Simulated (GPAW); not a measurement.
# Calculated records

## KI (Pm-3m): G0W0 with GPAW, start to end

Symmetry: Pm-3m, No. 221, cubic system. Conventional cell: a = 4.291 Å, b = 4.291 Å, c = 4.291 Å, α = 90.00°, β = 90.00°, γ = 90.00°. K has 8 I at 3.72 Å nearest. Nearest to I lie 8 K at 3.72 Å. Farther neighbours and most contacts between anions are not listed.

```xyz
2
Lattice="4.2912 0.0000 0.0000 0.0000 4.2912 0.0000 0.0000 0.0000 4.2912" Properties=species:S:1:pos:R:3 pbc="T T T"
K     0.0000    0.0000    0.0000
I     2.1456    2.1456    2.1456
```

* method: DFT, LDA, plane waves, PAW (and 1 further level or step)
* program: GPAW 26.7.0
* settings of one run: cutoff 450 eV, GPAW PAW setups 1.2.1 data release, 4×4×4 k-mesh, nbands 138
* cost: 3 runs, 51 s in all on 4 MPI ranks of Arm Neoverse V2, shared host (the runs of this entry)
* notes: The cell and positions are those that the Materials Project relaxed with its own functionals (PBE, PBE+U or r2SCAN), kept fixed. This is not the form that KI usually takes at ambient conditions. Limits: no spin-orbit coupling. Bands and cutoff are finite, so the gap is not at the basis limit. The miss can reach some tenths of an eV and take either sign; the mesh is an error of its own.
* LDA gap: 3.00 eV, indirect
* G0W0 gap on the mesh: 4.93 eV
* GW settings: 4×4×4 mesh, 128 bands, screening to 80 eV, Godby-Needs plasmon pole
* known limits: not at the basis limit; no spin-orbit coupling

G0W0 moves the gap on the mesh from 3.00 eV to 4.93 eV (+1.93 eV), with Z of 0.81 and 0.85 at the edges. Only 2 of the mesh's irreducible points were corrected, so a valley elsewhere could overtake.

[Paths, hosts, dates, memory and timing lines, banners, echoed tables and standing remarks are left out of the program output.]

[Logs are printed without paths, hosts, clocks, repeated set-up lines and the standing remarks that a program may print on its own settings, such as how far it seeks lower states.]

[Runs of the session that timed out or met a known fault of the program may be left out.]

[Hosts, paths, dates, database ids (printed as entryN), source tags and the programs' standing remarks are cut or masked in the printed files.]
